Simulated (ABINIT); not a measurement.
# A GW run on MgO (Fm-3m) in ABINIT, with inputs changed, part 2 of 2

What do changed inputs do to GW on MgO (Fm-3m)?

ABINIT 10.8.3.22 (patched build); PBEsol and many-body steps on it, plane waves. Known limits of the many-body steps: not at the basis limit; coarse k mesh.

So far. Step 2 (Screening, 4×4×4 mesh, 19 bands, screening to 108.8 eV): Local fields lower ε∞ by 6 %. On a Γ-centred mesh this coarse the value itself is usually too large, while a short band sum pulls it down. Step 3 (Base): The gap on the mesh goes from 4.79 eV to 7.21 eV, a correction of +2.42 eV.

**6. Broadening of the poles**

Level of this step: G0W0 on PBEsol, plane waves, norm-conserving pseudopotentials (ABINIT).

run.abi

```
acell 3*1.0 Angstrom
rprim 
  -0.000000000000 2.097001392700 2.097001392700
  2.097001392700 0.000000000000 2.097001392700
  2.097001392700 2.097001392700 0.000000000000
ntypat 2
znucl 12 8
natom 2
typat 1 2
xred 
  0.000000000000 0.000000000000 0.000000000000
  0.500000000000 0.500000000000 0.500000000000
pp_dirpath "pseudos"
pseudos "Mg.upf, O.upf"
ecut 38
ngkpt 4 4 4
nshiftk 1
shiftk 0 0 0
kptopt 1
chksymbreak 0
istwfk *1
occopt 1
irdwfk 1
optdriver 4
nband 19
gwcalctyp 0
ecutsigx 38
symsigma 1
nkptgw 1
kptgw 
  0.0000000000 0.0000000000 0.0000000000
bdgw 
  6 12
ecuteps 4
irdscr 1
ppmodel 1
zcut 0.5 eV
indata_prefix "in"
outdata_prefix "out"
tmpdata_prefix "tmp"
```

Run with:

```bash
abinit run.abi > log
```

Log:

```text
.Version 10.8.3.22 of ABINIT. v10.8.2 released Aug 2026.

 Symmetries : space group Fm -3 m (#225); Bravais cF (face-center cubic)
[... echo of the input left out ...]
== DATASET  1 ==================================================================
-   mpi_nproc: 1, omp_nthreads: -1 (-1 if OMP is not activated)

--- !DatasetInfo
iteration_state: {dtset: 1, }
dimensions: {natom: 2, nkpt: 8, mband: 19, nsppol: 1, nspinor: 1, nspden: 1, mpw: 1411, }
cutoff_energies: {ecut:  38.0, pawecutdg:  -1.0, }
[...]
10  20.587  -9.931  -3.721  -3.615   0.865  -0.156  -7.686   2.245  22.833
       11  20.587  -9.931  -3.721  -3.615   0.865  -0.156  -7.686   2.245  22.833
       12  20.587  -9.931  -3.721  -3.615   0.865  -0.156  -7.686   2.245  22.833

== END DATASET(S) ==============================================================
================================================================================

 -outvars: echo values of variables after computation  --------
           etotal      0.0000000000E+00
            nband          19
             nkpt           8
          spgroup         225
 [... the other variables as echoed above ...]

 Calculation completed.
```

The job ended after 2.4 s (1 MPI rank of AMD EPYC 7R32 (Zen 2), shared host; peak memory 0.11 GiB).

Numbers from this step:

- G0W0 gap on the points computed: 7.207 eV
- starting gap on the mesh: 4.791 eV
- k of the valence top: 0, 0, 0
- k of the conduction bottom: 0, 0, 0
- least direct G0W0 gap on the computed points: 7.207 eV

Against G0W0 in ABINIT (4×4×4 mesh, 19 bands, screening to 108.8 eV, Godby-Needs plasmon pole), the gap moves by +0.000 eV.

**7. Fewer bands in the self-energy**

Changes to run.abi since step 6:

```diff
@@ -24,3 +24,3 @@
 optdriver 4
-nband 19
+nband 17
 gwcalctyp 0
@@ -36,3 +36,2 @@
 ppmodel 1
-zcut 0.5 eV
 indata_prefix "in"
```

Run with:

```bash
abinit run.abi > log
```

Log:

```text
.Version 10.8.3.22 of ABINIT. v10.8.2 released Aug 2026.

 Symmetries : space group Fm -3 m (#225); Bravais cF (face-center cubic)
[... echo of the input left out ...]
== DATASET  1 ==================================================================
-   mpi_nproc: 1, omp_nthreads: -1 (-1 if OMP is not activated)

--- !DatasetInfo
iteration_state: {dtset: 1, }
dimensions: {natom: 2, nkpt: 8, mband: 17, nsppol: 1, nspinor: 1, nspden: 1, mpw: 1411, }
cutoff_energies: {ecut:  38.0, pawecutdg:  -1.0, }
electrons: {nelect:   1.60000000E+01, charge:   0.00000000E+00, occopt:   1.00000000E+00, tsmear:   1.00000000E-02, }

 SIGMA: Calculation of the GW corrections

 Based on a program developped by R.W. Godby, V. Olevano, G. Onida, and L. Reining.
 Incorporated in ABINIT by V. Olevano, G.-M. Rignanese, and M. Torrent.
.Using double precision arithmetic ; gwpc =  8

[... cell and pseudopotentials left out ...]
--------------------------------------------------------------------------------

 ==== K-mesh for the wavefunctions ====
 Number of points in the irreducible wedge :     8
[... list of points left out ...]
 Together with 48 symmetry operations and time-reversal symmetry
 yields    64 points in the full Brillouin Zone.

 ==== Q-mesh for screening function ====
 Number of points in the irreducible wedge :     8
[... list of points left out ...]
 Together with 48 symmetry operations and time-reversal symmetry
 yields    64 points in the full Brillouin Zone.

 vcoul_init : cutoff-mode = AUXILIARY_FUNCTION
 q-points for optical limit:   1
     1)      0.000010    0.000020    0.000030
 setmesh: FFT mesh size selected  =    32x   32x   32
          total number of points  =        32768

 Number of electrons calculated from density =   16.0000; Expected =   16.0000
[...]
number of q-points in BZ                           64
 number of frequencies for dSigma/dE                 9
 frequency step for dSigma/dE [eV]                0.25
 number of omega for Sigma on real axis              0
 max omega for Sigma on real axis  [eV]           0.00
 zcut for avoiding poles [eV]                     0.10

 EPSILON^-1 parameters (SCR file):
 dimension of the eps^-1 matrix on file             59
 dimension of the eps^-1 matrix used                59
 number of plane-waves for wavefunctions          1411
 number of bands                                    19
 number of q-points in IBZ                           8
 number of frequencies                               2
 number of real frequencies                          1
 number of imag frequencies                          1

 matrix elements of self-energy operator (all in [eV])

 Perturbative Calculation

--- !SelfEnergy_ee
iteration_state: {dtset: 1, }
kpoint     : [   0.000,    0.000,    0.000, ]
spin       : 1
KS_gap     :    4.791
QP_gap     :    7.174
Delta_QP_KS:    2.383
data: !SigmaeeData |
     Band     E0 <VxcDFT>   SigX SigC(E0)      Z dSigC/dE  Sig(E)    E-E0       E
        6   4.726 -19.932 -25.529   4.776   0.808  -0.237 -20.596  -0.664   4.062
        7   4.726 -19.932 -25.529   4.776   0.808  -0.237 -20.596  -0.664   4.062
        8   4.726 -19.932 -25.529   4.776   0.808  -0.237 -20.596  -0.664   4.062
        9   9.517 -13.775  -8.863  -2.902   0.855  -0.169 -12.056   1.719  11.236
       10  20.587  -9.931  -3.721  -3.402   0.870  -0.150  -7.489   2.442  23.030
       11  20.587  -9.931  -3.721  -3.402   0.870  -0.150  -7.489   2.442  23.030
       12  20.587  -9.931  -3.721  -3.402   0.870  -0.150  -7.489   2.442  23.030

== END DATASET(S) ==============================================================
================================================================================

 -outvars: echo values of variables after computation  --------
           etotal      0.0000000000E+00
            nband          17
             nkpt           8
          spgroup         225
 [... the other variables as echoed above ...]

 Calculation completed.
```

Wall time 2.4 s (1 MPI rank); peak memory 0.11 GiB.

Numbers from this step:

```yaml
g0w0_gap_on_the_points_computed: 7.174 eV
starting_gap_on_the_mesh: 4.791 eV
k_of_the_valence_top: 0, 0, 0
k_of_the_conduction_bottom: 0, 0, 0
z_at_the_valence_top: 0.808
z_at_the_conduction_bottom: 0.855
least_direct_g0w0_gap_on_the_computed_points: 7.174 eV
```

**8. Exchange cutoff of one hartree**

Changes to run.abi since step 7:

```diff
@@ -24,5 +24,5 @@
 optdriver 4
-nband 17
+nband 19
 gwcalctyp 0
-ecutsigx 38
+ecutsigx 1
 symsigma 1
```

Run with:

```bash
abinit run.abi > log
```

Log:

```text
.Version 10.8.3.22 of ABINIT. v10.8.2 released Aug 2026.

 Symmetries : space group Fm -3 m (#225); Bravais cF (face-center cubic)
[... echo of the input left out ...]
== DATASET  1 ==================================================================
-   mpi_nproc: 1, omp_nthreads: -1 (-1 if OMP is not activated)

--- !DatasetInfo
iteration_state: {dtset: 1, }
dimensions: {natom: 2, nkpt: 8, mband: 19, nsppol: 1, nspinor: 1, nspden: 1, mpw: 1411, }
cutoff_energies: {ecut:  38.0, pawecutdg:  -1.0, }
electrons: {nelect:   1.60000000E+01, charge:   0.00000000E+00, occopt:   1.00000000E+00, tsmear:   1.00000000E-02, }

 SIGMA: Calculation of the GW corrections

 Based on a program developped by R.W. Godby, V. Olevano, G. Onida, and L. Reining.
 Incorporated in ABINIT by V. Olevano, G.-M. Rignanese, and M. Torrent.
.Using double precision arithmetic ; gwpc =  8

[... cell and pseudopotentials left out ...]
--------------------------------------------------------------------------------

 ==== K-mesh for the wavefunctions ====
 Number of points in the irreducible wedge :     8
[... list of points left out ...]
 Together with 48 symmetry operations and time-reversal symmetry
 yields    64 points in the full Brillouin Zone.

 ==== Q-mesh for screening function ====
 Number of points in the irreducible wedge :     8
[... list of points left out ...]
 Together with 48 symmetry operations and time-reversal symmetry
 yields    64 points in the full Brillouin Zone.

 vcoul_init : cutoff-mode = AUXILIARY_FUNCTION
 q-points for optical limit:   1
     1)      0.000010    0.000020    0.000030
 setmesh: FFT mesh size selected  =    18x   18x   18
          total number of points  =         5832

 Number of electrons calculated from density =   16.0000; Expected =   16.0000
[...]
number of q-points in BZ                           64
 number of frequencies for dSigma/dE                 9
 frequency step for dSigma/dE [eV]                0.25
 number of omega for Sigma on real axis              0
 max omega for Sigma on real axis  [eV]           0.00
 zcut for avoiding poles [eV]                     0.10

 EPSILON^-1 parameters (SCR file):
 dimension of the eps^-1 matrix on file             59
 dimension of the eps^-1 matrix used                 9
 number of plane-waves for wavefunctions          1411
 number of bands                                    19
 number of q-points in IBZ                           8
 number of frequencies                               2
 number of real frequencies                          1
 number of imag frequencies                          1

 matrix elements of self-energy operator (all in [eV])

 Perturbative Calculation

--- !SelfEnergy_ee
iteration_state: {dtset: 1, }
kpoint     : [   0.000,    0.000,    0.000, ]
spin       : 1
KS_gap     :    4.791
QP_gap     :    5.319
Delta_QP_KS:    0.528
data: !SigmaeeData |
     Band     E0 <VxcDFT>   SigX SigC(E0)      Z dSigC/dE  Sig(E)    E-E0       E
        6   4.726 -19.932 -17.108   3.640   0.854  -0.172 -14.414   5.518  10.244
        7   4.726 -19.932 -17.108   3.640   0.854  -0.172 -14.414   5.518  10.244
        8   4.726 -19.932 -17.108   3.640   0.854  -0.172 -14.414   5.518  10.244
        9   9.517 -13.775  -3.635  -3.208   0.872  -0.147  -7.729   6.046  15.562
       10  20.587  -9.931  -2.231  -3.517   0.874  -0.144  -6.276   3.655  24.242
       11  20.587  -9.931  -2.231  -3.517   0.874  -0.144  -6.276   3.655  24.242
       12  20.587  -9.931  -2.231  -3.517   0.874  -0.144  -6.276   3.655  24.242

== END DATASET(S) ==============================================================
================================================================================

 -outvars: echo values of variables after computation  --------
           etotal      0.0000000000E+00
            nband          19
             nkpt           8
          spgroup         225
 [... the other variables as echoed above ...]

 Calculation completed.
```

It took 1.9 s on 1 MPI rank; peak memory 0.09 GiB.

The run ended normally, though the input holds a fault or crude settings.

The fault put into this input: exchange cutoff of one hartree. It printed a gap of 5.32 eV, an artefact of the input.

**9. Side by side**

Times are wall times on 1 MPI rank of AMD EPYC 7R32 (Zen 2), shared host, good to a factor of about two. A run's time includes the screening step that it read.

```csv
run,mesh,bands,screening cutoff (eV),DFT gap (eV),gap on the mesh (eV),direct (eV),ε∞ used,time
base,4×4×4,19,108.8,4.791,7.207,7.207,3.24,6.6 s
scissors in G,4×4×4,19,108.8,4.791,7.308,7.308,3.24,6.6 s
exchange cutoff,4×4×4,19,108.8,4.791,7.141,7.141,3.24,6.5 s
broadening of the poles,4×4×4,19,108.8,4.791,7.207,7.207,3.24,6.6 s
fewer bands in the self-energy,4×4×4,17,108.8,4.791,7.174,7.174,3.24,6.6 s
```

**10. Outcome**

- base: 7.207 eV
- scissors in G: 7.308 eV
- exchange cutoff: 7.141 eV
- broadening of the poles: 7.207 eV
- fewer bands in the self-energy: 7.174 eV
- known limits: not at the basis limit; coarse k mesh

What this shows: Scissors in G: +0.101 eV against base (keys changed: mbpt_sciss). Exchange cutoff: −0.066 eV against base (keys changed: ecutsigx). Broadening of the poles: no change against base (keys changed: zcut). Fewer bands in the self-energy: −0.033 eV against base (keys changed: nband). Bands and cutoff are finite, so the gap is not at the basis limit. The miss can reach some tenths of an eV and take either sign; the mesh is an error of its own. In the G0W0 runs levels were corrected at 1 k point alone, so a gap called «on the mesh» is the least over those, and an edge elsewhere would be missed. The 4×4×4 mesh is coarse for this cell, which bears on the long-range parts of exchange and screening.

[Paths, hosts, dates, memory and timing lines, banners, echoed tables and standing remarks are left out of the program output.]

[Logs are printed without paths, hosts, clocks, repeated set-up lines and the standing remarks that a program may print on its own settings, such as how far it seeks lower states.]

[Runs of the session that timed out or met a known fault of the program may be left out.]

[Hosts, paths, dates, database ids (printed as entryN), source tags and the programs' standing remarks are cut or masked in the printed files.]

[G0W0 gaps are taken among the corrected bands and points alone; a level outside them can change the order at an edge.]

[Where the unnamed code stands beside ABINIT at settings called matched, ABINIT's density can come from a denser mesh and the files from another edition; pairs whose starting gaps differed by over 0.03 eV were left out, so agreement reads better than it is.]
